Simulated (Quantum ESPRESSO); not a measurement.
# GaP (F-43m): converging a phonon run, part 6 of 7

Wanted: convergence of the phonon frequencies of GaP (F-43m).

Quantum ESPRESSO 7.5; DFT LDA, scalar-relativistic, plane waves, PseudoDojo norm-conserving pseudopotentials.

So far. Step 39 (Linear response at Γ, ecutrho 640 Ry): The highest optical mode without the LO-TO term lies at 365.2 cm⁻¹. Step 41 (Zone-centre response, ecutrho 800 Ry): The highest optical mode without the LO-TO term lies at 365.2 cm⁻¹, +0.0 from the run before. The relaxed cell has a = 5.387 Å (conventional setting).

## Step 43: Linear response at Γ, ecutrho 960 Ry

It starts from a fresh copy of the ground state of step 42.

Input file ph.in:

```
phonons
&inputph
   prefix = 'x'
   outdir = './tmp'
   fildyn = 's.dyn'
   tr2_ph = 1.0d-18
   epsil = .true.
/
0.000000000000 0.000000000000 0.000000000000
```

Command:

```console
> OMP_NUM_THREADS=1 mpirun -n 8 ph.x -nk 8 -in ph.in > ph.out
```

What it wrote:

```text
[banners, grids, parts of the stress and lines that vanish by symmetry left out]
[banner, memory and clock lines left out]
Program PHONON v.7.5

[...]
Exchange-correlation= PW
                           (   1   4   0   0   0   0   0)
[...]
kinetic-energy cut-off    =      80.0000  Ry
     charge density cut-off    =     960.0000  Ry
     convergence threshold     =      1.0E-18
[...]
Exchange-correlation= PW
                           (   1   4   0   0   0   0   0)
[...]
q = (   0.0000000   0.0000000   0.0000000 )
     25 Sym.Ops. (with q -> -q+G )
     G cutoff = 2520.3281  ( 132771 G-vectors)     FFT grid: ( 72, 72, 72)
     G cutoff =  840.1094  (  25605 G-vectors)  smooth grid: ( 45, 45, 45)
     number of k points=    72
[...]
Mode symmetry, T_d (-43m)  point group:
[...]
Dielectric constant
[...]
End of electric fields calculation
          Dielectric constant in cartesian axis
[...]
Ey  (        0.00000        2.04569        0.00000 )
      Ez  (        0.00000        0.00000        2.04569 )
           atom    2  P     Mean Z*:       -2.05630
      Ex  (       -2.05630       -0.00000        0.00000 )
      Ey  (       -0.00000       -2.05630        0.00000 )
      Ez  (        0.00000        0.00000       -2.05630 )
          Effective charges Sum: Mean:       -0.01061
[...]
Effective charges (d Force / dE) in cartesian axis with asr applied:
           atom    1  Ga    Mean Z*:        2.05099
[...]
atom    2  P     Mean Z*:       -2.05099
[...]
q = (    0.000000000   0.000000000   0.000000000 )
[...]
freq (    1) =      -0.042972 [THz] =      -1.433399 [cm-1]
     freq (    2) =      -0.042972 [THz] =      -1.433399 [cm-1]
     freq (    3) =      -0.042972 [THz] =      -1.433399 [cm-1]
     freq (    4) =      10.947407 [THz] =     365.166177 [cm-1]
     freq (    5) =      10.947407 [THz] =     365.166177 [cm-1]
     freq (    6) =      10.947407 [THz] =     365.166177 [cm-1]
[...]
Mode symmetry, T_d (-43m)  point group:
     freq (   1-   3) =         -1.4  [cm-1]   --> T_2  G_15 P_4   I+R
     freq (   4-   6) =        365.2  [cm-1]   --> T_2  G_15 P_4   I+R
```

Run time: 5 min. Hardware: 8 MPI ranks of Intel Xeon at 2.70GHz, shared host; 40 min of CPU time.

The highest optical mode without the LO-TO term lies at 365.2 cm⁻¹, +0.0 from the run before.

## Step 44: The series together: ecutrho/ecutwfc

No sum rule. Series, by row:

```csv
ecutrho/ecutwfc,mode 1 (cm⁻¹),mode 2 (cm⁻¹),mode 3 (cm⁻¹),mode 4 (cm⁻¹),mode 5 (cm⁻¹),mode 6 (cm⁻¹),mean ε∞,pressure (GPa),CPU time (s)
8,-2.3,-2.3,-2.3,365.2,365.2,365.2,10.79,-0.02,1945
10,-1.43,-1.43,-1.43,365.2,365.2,365.2,10.79,-0.02,2176
12,-1.43,-1.43,-1.43,365.2,365.2,365.2,10.79,-0.02,2522
```

Shifts of the modes along the series. Table of frequency less that of the tightest run, optical mode 1 by ecutrho/ecutwfc:

```csv
ecutrho/ecutwfc,"frequency less that of the tightest run, optical mode 1 (cm⁻¹)"
8.00,-0.01
10.00,0
12.00,0
```

The optical modes lie up to 0.0 cm⁻¹ from the reference run of the series, and 0.00 cm⁻¹ in the run next to it. These are the frequencies of ph.x before the sum rule.

## Step 45: Self-consistent run for the response, conv_thr 0.0001 Ry

Input file scf.in:

```
&control
   calculation = 'scf'
   prefix = 'x'
   outdir = './tmp'
   pseudo_dir = './pseudo'
   tprnfor = .true.
   tstress = .true.
/
&system
   ibrav = 2
   celldm(1) = 10.18058646
   nat = 2
   ntyp = 2
   ecutwfc = 80.0
   occupations = 'fixed'
   nbnd = 11
/
&electrons
   conv_thr = 1.0d-04
   mixing_beta = 0.7
   electron_maxstep = 100
/
ATOMIC_SPECIES
 Ga     69.7230  Ga.upf
 P      30.9738  P.upf
ATOMIC_POSITIONS crystal
 Ga     0.000000000   0.000000000   0.000000000
 P      0.250000000   0.250000000   0.250000000
K_POINTS automatic
 12 12 12 0 0 0
```

Command:

```console
> OMP_NUM_THREADS=1 mpirun -n 8 pw.x -nk 8 -in scf.in > scf.out
```

What it wrote:

```text
[banners, grids, parts of the stress and lines that vanish by symmetry left out]
[banner, memory and clock lines left out]
Program PWSCF v.7.5

[...]
kinetic-energy cutoff     =      80.0000  Ry
     charge density cutoff     =     320.0000  Ry
     scf convergence threshold =      1.0E-04
[...]
Exchange-correlation= SLA  PW   NOGX NOGC
                           (   1   4   0   0   0   0   0)
[...]
24 Sym. Ops. (no inversion) found
[...]
number of k points=    72
[...]
End of self-consistent calculation
[...]
highest occupied, lowest unoccupied level (ev):     7.8160    9.2174
!    total energy              =    -166.69886259 Ry
[...]
convergence has been achieved in   4 iterations
[...]
atom    1 type  1   force =     0.00000000    0.00000000    0.00000000
     atom    2 type  2   force =     0.00000000    0.00000000    0.00000000
     Total force =     0.000000     Total SCF correction =     0.000000
[...]
total   stress  (Ry/bohr**3)                   (kbar)     P=       -1.08
[...]
XML data file, charge density, pseudopotentials, collected wavefunctions
```

Wall time 5.6 s (8 MPI ranks); 43 s of CPU time.

## Step 46: Zone-centre response, conv_thr 0.0001 Ry

A loose ground state leaves noise in the wavefunctions that the response inherits.

It starts from a fresh copy of the ground state of step 45.

ph.in is that of step 43.

Command:

```console
> OMP_NUM_THREADS=1 mpirun -n 8 ph.x -nk 8 -in ph.in > ph.out
```

What it wrote:

```text
[banners, grids, parts of the stress and lines that vanish by symmetry left out]
[banner, memory and clock lines left out]
Program PHONON v.7.5

[...]
Exchange-correlation= PW
                           (   1   4   0   0   0   0   0)
[...]
kinetic-energy cut-off    =      80.0000  Ry
     charge density cut-off    =     320.0000  Ry
     convergence threshold     =      1.0E-18
[...]
Exchange-correlation= PW
                           (   1   4   0   0   0   0   0)
[...]
q = (   0.0000000   0.0000000   0.0000000 )
     25 Sym.Ops. (with q -> -q+G )
     G cutoff =  840.1094  (  25605 G-vectors)     FFT grid: ( 45, 45, 45)
     number of k points=    72
[...]
Mode symmetry, T_d (-43m)  point group:
[...]
Dielectric constant
[...]
End of electric fields calculation
          Dielectric constant in cartesian axis
          (      10.741254054       0.000000000       0.000000000 )
          (       0.000000000      10.741254054      -0.000000000 )
          (       0.000000000       0.000000000      10.741254054 )
          Effective charges (d Force / dE) in cartesian axis without acoustic sum rule applied (asr)
           atom    1  Ga    Mean Z*:        2.04921
      Ex  (        2.04921        0.00000        0.00000 )
      Ey  (        0.00000        2.04921       -0.00000 )
      Ez  (        0.00000       -0.00000        2.04921 )
           atom    2  P     Mean Z*:       -2.04929
      Ex  (       -2.04929       -0.00000       -0.00000 )
      Ey  (       -0.00000       -2.04929        0.00000 )
      Ez  (       -0.00000        0.00000       -2.04929 )
          Effective charges Sum: Mean:       -0.00008
[...]
Effective charges (d Force / dE) in cartesian axis with asr applied:
           atom    1  Ga    Mean Z*:        2.04925
[...]
atom    2  P     Mean Z*:       -2.04925
[...]
Representation #   1 modes #   1   2   3
[...]
[... iterations left out ...]
      iter #   7   av.it.:  17.1
      thresh= 1.327E-09 alpha_mix =  0.700 |ddv_scf|^2 =  4.312E-18
```

Elapsed: 2.3 min, on 8 MPI ranks.

The run was cut off at its time limit.

## Step 47: Self-consistent run for the response, conv_thr 1e-06 Ry

Edit scf.in of step 45 so:

```diff
@@ -18,3 +18,3 @@
 &electrons
-   conv_thr = 1.0d-04
+   conv_thr = 1.0d-06
    mixing_beta = 0.7
```

Command:

```console
> OMP_NUM_THREADS=1 mpirun -n 8 pw.x -nk 8 -in scf.in > scf.out
```

What it wrote:

```text
[banners, grids, parts of the stress and lines that vanish by symmetry left out]
[banner, memory and clock lines left out]
Program PWSCF v.7.5

[...]
kinetic-energy cutoff     =      80.0000  Ry
     charge density cutoff     =     320.0000  Ry
     scf convergence threshold =      1.0E-06
[...]
Exchange-correlation= SLA  PW   NOGX NOGC
                           (   1   4   0   0   0   0   0)
[...]
24 Sym. Ops. (no inversion) found
[...]
number of k points=    72
[...]
End of self-consistent calculation
[...]
highest occupied, lowest unoccupied level (ev):     7.8255    9.2171
!    total energy              =    -166.69887502 Ry
[...]
convergence has been achieved in   5 iterations
[...]
atom    1 type  1   force =     0.00000000    0.00000000   -0.00000000
     atom    2 type  2   force =     0.00000000    0.00000000    0.00000000
     Total force =     0.000000     Total SCF correction =     0.000000
[...]
total   stress  (Ry/bohr**3)                   (kbar)     P=       -0.46
[...]
XML data file, charge density, pseudopotentials, collected wavefunctions
```

It took 8.7 s on 8 MPI ranks; 67 s of CPU time.

## Step 48: Linear response at Γ, conv_thr 1e-06 Ry

It starts from a fresh copy of the ground state of step 47.

ph.in is that of step 46.

Command:

```console
> OMP_NUM_THREADS=1 mpirun -n 8 ph.x -nk 8 -in ph.in > ph.out
```

What it wrote:

```text
[banners, grids, parts of the stress and lines that vanish by symmetry left out]
[banner, memory and clock lines left out]
Program PHONON v.7.5

[...]
Exchange-correlation= PW
                           (   1   4   0   0   0   0   0)
[...]
kinetic-energy cut-off    =      80.0000  Ry
     charge density cut-off    =     320.0000  Ry
     convergence threshold     =      1.0E-18
[...]
Exchange-correlation= PW
                           (   1   4   0   0   0   0   0)
[...]
q = (   0.0000000   0.0000000   0.0000000 )
     25 Sym.Ops. (with q -> -q+G )
     G cutoff =  840.1094  (  25605 G-vectors)     FFT grid: ( 45, 45, 45)
     number of k points=    72
[...]
Mode symmetry, T_d (-43m)  point group:
[...]
Dielectric constant
[...]
End of electric fields calculation
          Dielectric constant in cartesian axis
          (      10.795670191       0.000000000       0.000000000 )
          (       0.000000000      10.795670191      -0.000000000 )
          (       0.000000000      -0.000000000      10.795670191 )
          Effective charges (d Force / dE) in cartesian axis without acoustic sum rule applied (asr)
           atom    1  Ga    Mean Z*:        2.04603
      Ex  (        2.04603       -0.00000        0.00000 )
      Ey  (       -0.00000        2.04603       -0.00000 )
      Ez  (       -0.00000       -0.00000        2.04603 )
           atom    2  P     Mean Z*:       -2.05770
      Ex  (       -2.05770       -0.00000        0.00000 )
      Ey  (       -0.00000       -2.05770       -0.00000 )
      Ez  (       -0.00000       -0.00000       -2.05770 )
          Effective charges Sum: Mean:       -0.01167
[...]
Effective charges (d Force / dE) in cartesian axis with asr applied:
           atom    1  Ga    Mean Z*:        2.05187
[...]
atom    2  P     Mean Z*:       -2.05187
[...]
Representation #   1 modes #   1   2   3
[...]
[... iterations left out ...]
      iter #   6   av.it.:  17.0
      thresh= 1.564E-08 alpha_mix =  0.700 |ddv_scf|^2 =  1.755E-16
```

Elapsed: 2.6 min, on 8 MPI ranks.

The run was cut off at its time limit.

## Step 49: Self-consistent run for the response, conv_thr 1e-08 Ry

Edit scf.in of step 47 so:

```diff
@@ -18,3 +18,3 @@
 &electrons
-   conv_thr = 1.0d-06
+   conv_thr = 1.0d-08
    mixing_beta = 0.7
```

Command:

```console
> OMP_NUM_THREADS=1 mpirun -n 8 pw.x -nk 8 -in scf.in > scf.out
```

What it wrote:

```text
[banners, grids, parts of the stress and lines that vanish by symmetry left out]
[banner, memory and clock lines left out]
Program PWSCF v.7.5

[...]
kinetic-energy cutoff     =      80.0000  Ry
     charge density cutoff     =     320.0000  Ry
     scf convergence threshold =      1.0E-08
[...]
Exchange-correlation= SLA  PW   NOGX NOGC
                           (   1   4   0   0   0   0   0)
[...]
24 Sym. Ops. (no inversion) found
[...]
number of k points=    72
[...]
End of self-consistent calculation
[...]
highest occupied, lowest unoccupied level (ev):     7.8244    9.2173
!    total energy              =    -166.69887523 Ry
[...]
convergence has been achieved in   7 iterations
[...]
atom    1 type  1   force =     0.00000000    0.00000000    0.00000000
     atom    2 type  2   force =    -0.00000000   -0.00000000   -0.00000000
     Total force =     0.000000     Total SCF correction =     0.000000
[...]
total   stress  (Ry/bohr**3)                   (kbar)     P=       -0.18
[...]
XML data file, charge density, pseudopotentials, collected wavefunctions
```

It took 11 s on 8 MPI ranks; 89 s of CPU time.

## Step 50: Linear response at Γ, conv_thr 1e-08 Ry

It starts from a fresh copy of the ground state of step 49.

ph.in is that of step 48.

Command:

```console
> OMP_NUM_THREADS=1 mpirun -n 8 ph.x -nk 8 -in ph.in > ph.out
```

What it wrote:

```text
[banners, grids, parts of the stress and lines that vanish by symmetry left out]
[banner, memory and clock lines left out]
Program PHONON v.7.5

[...]
Exchange-correlation= PW
                           (   1   4   0   0   0   0   0)
[...]
kinetic-energy cut-off    =      80.0000  Ry
     charge density cut-off    =     320.0000  Ry
     convergence threshold     =      1.0E-18
[...]
Exchange-correlation= PW
                           (   1   4   0   0   0   0   0)
[...]
q = (   0.0000000   0.0000000   0.0000000 )
     25 Sym.Ops. (with q -> -q+G )
     G cutoff =  840.1094  (  25605 G-vectors)     FFT grid: ( 45, 45, 45)
     number of k points=    72
[...]
Mode symmetry, T_d (-43m)  point group:
[...]
Dielectric constant
[...]
End of electric fields calculation
          Dielectric constant in cartesian axis
          (      10.789798848      -0.000000000       0.000000000 )
          (       0.000000000      10.789798848      -0.000000000 )
          (       0.000000000      -0.000000000      10.789798848 )
          Effective charges (d Force / dE) in cartesian axis without acoustic sum rule applied (asr)
           atom    1  Ga    Mean Z*:        2.04568
      Ex  (        2.04568        0.00000       -0.00000 )
      Ey  (       -0.00000        2.04568        0.00000 )
      Ez  (        0.00000        0.00000        2.04568 )
           atom    2  P     Mean Z*:       -2.05621
      Ex  (       -2.05621        0.00000        0.00000 )
      Ey  (        0.00000       -2.05621        0.00000 )
      Ez  (        0.00000        0.00000       -2.05621 )
          Effective charges Sum: Mean:       -0.01053
[...]
Effective charges (d Force / dE) in cartesian axis with asr applied:
           atom    1  Ga    Mean Z*:        2.05095
[...]
atom    2  P     Mean Z*:       -2.05095
[...]
Representation #   1 modes #   1   2   3
[...]
[... iterations left out ...]
      iter #   7   av.it.:  17.1
      thresh= 1.325E-09 alpha_mix =  0.700 |ddv_scf|^2 =  4.321E-18
```

It took 3 min on 8 MPI ranks.

The run was cut off at its time limit.

## Step 51: Ground state, conv_thr 1e-10 Ry

Edit scf.in of step 49 so:

```diff
@@ -18,3 +18,3 @@
 &electrons
-   conv_thr = 1.0d-08
+   conv_thr = 1.0d-10
    mixing_beta = 0.7
```

Command:

```console
> OMP_NUM_THREADS=1 mpirun -n 8 pw.x -nk 8 -in scf.in > scf.out
```

What it wrote:

```text
[banners, grids, parts of the stress and lines that vanish by symmetry left out]
[banner, memory and clock lines left out]
Program PWSCF v.7.5

[...]
kinetic-energy cutoff     =      80.0000  Ry
     charge density cutoff     =     320.0000  Ry
     scf convergence threshold =      1.0E-10
[...]
Exchange-correlation= SLA  PW   NOGX NOGC
                           (   1   4   0   0   0   0   0)
[...]
24 Sym. Ops. (no inversion) found
[...]
number of k points=    72
[...]
End of self-consistent calculation
[...]
highest occupied, lowest unoccupied level (ev):     7.8245    9.2173
!    total energy              =    -166.69887523 Ry
[...]
convergence has been achieved in   9 iterations
[...]
atom    1 type  1   force =     0.00000000    0.00000000    0.00000000
     atom    2 type  2   force =     0.00000000    0.00000000    0.00000000
     Total force =     0.000000     Total SCF correction =     0.000000
[...]
total   stress  (Ry/bohr**3)                   (kbar)     P=       -0.19
[...]
XML data file, charge density, pseudopotentials, collected wavefunctions
```

The job ended after 9.4 s (8 MPI ranks).

## Step 52: Linear response at Γ, conv_thr 1e-10 Ry

It starts from a fresh copy of the ground state of step 51.

ph.in is that of step 50.

Command:

```console
> OMP_NUM_THREADS=1 mpirun -n 8 ph.x -nk 8 -in ph.in > ph.out
```

What it wrote:

```text
[banners, grids, parts of the stress and lines that vanish by symmetry left out]
[banner, memory and clock lines left out]
Program PHONON v.7.5

[...]
Exchange-correlation= PW
                           (   1   4   0   0   0   0   0)
[...]
kinetic-energy cut-off    =      80.0000  Ry
     charge density cut-off    =     320.0000  Ry
     convergence threshold     =      1.0E-18
[...]
Exchange-correlation= PW
                           (   1   4   0   0   0   0   0)
[...]
q = (   0.0000000   0.0000000   0.0000000 )
     25 Sym.Ops. (with q -> -q+G )
     G cutoff =  840.1094  (  25605 G-vectors)     FFT grid: ( 45, 45, 45)
     number of k points=    72
[...]
Mode symmetry, T_d (-43m)  point group:
[...]
Dielectric constant
[...]
End of electric fields calculation
          Dielectric constant in cartesian axis
          (      10.790166751       0.000000000       0.000000000 )
          (       0.000000000      10.790166751       0.000000000 )
          (       0.000000000       0.000000000      10.790166751 )
          Effective charges (d Force / dE) in cartesian axis without acoustic sum rule applied (asr)
           atom    1  Ga    Mean Z*:        2.04569
      Ex  (        2.04569        0.00000        0.00000 )
      Ey  (        0.00000        2.04569        0.00000 )
      Ez  (        0.00000       -0.00000        2.04569 )
           atom    2  P     Mean Z*:       -2.05630
      Ex  (       -2.05630       -0.00000       -0.00000 )
      Ey  (       -0.00000       -2.05630        0.00000 )
      Ez  (       -0.00000        0.00000       -2.05630 )
          Effective charges Sum: Mean:       -0.01061
[...]
Effective charges (d Force / dE) in cartesian axis with asr applied:
           atom    1  Ga    Mean Z*:        2.05099
[...]
atom    2  P     Mean Z*:       -2.05099
[...]
Representation #   1 modes #   1   2   3
[...]
End of self-consistent calculation
     Convergence has been achieved
     Representation #   2 modes #   4   5   6

     Self-consistent Calculation
```

Wall time 3.8 min (8 MPI ranks).

The run was cut off at its time limit.

## Step 53: Ground state, conv_thr 1e-12 Ry

Edit scf.in of step 51 so:

```diff
@@ -18,3 +18,3 @@
 &electrons
-   conv_thr = 1.0d-10
+   conv_thr = 1.0d-12
    mixing_beta = 0.7
```

Command:

```console
> OMP_NUM_THREADS=1 mpirun -n 8 pw.x -nk 8 -in scf.in > scf.out
```

What it wrote:

```text
[banners, grids, parts of the stress and lines that vanish by symmetry left out]
[banner, memory and clock lines left out]
Program PWSCF v.7.5

[...]
kinetic-energy cutoff     =      80.0000  Ry
     charge density cutoff     =     320.0000  Ry
     scf convergence threshold =      1.0E-12
[...]
Exchange-correlation= SLA  PW   NOGX NOGC
                           (   1   4   0   0   0   0   0)
[...]
24 Sym. Ops. (no inversion) found
[...]
number of k points=    72
[...]
End of self-consistent calculation
[...]
highest occupied, lowest unoccupied level (ev):     7.8245    9.2173
!    total energy              =    -166.69887523 Ry
[...]
convergence has been achieved in   9 iterations
[...]
atom    1 type  1   force =     0.00000000    0.00000000   -0.00000000
     atom    2 type  2   force =    -0.00000000    0.00000000   -0.00000000
     Total force =     0.000000     Total SCF correction =     0.000000
[...]
total   stress  (Ry/bohr**3)                   (kbar)     P=       -0.19
[...]
XML data file, charge density, pseudopotentials, collected wavefunctions
```

The job ended after 13 s (8 MPI ranks).

[end of part 6 of 7]

[Host names and launcher messages were left out of these logs when they were recorded.]

[Logs are printed without paths, hosts, clocks, repeated set-up lines and the standing remarks that a program may print on its own settings, such as how far it seeks lower states.]

[Hosts, paths, dates, database ids (printed as entryN), source tags and the programs' standing remarks are cut or masked in the printed files.]
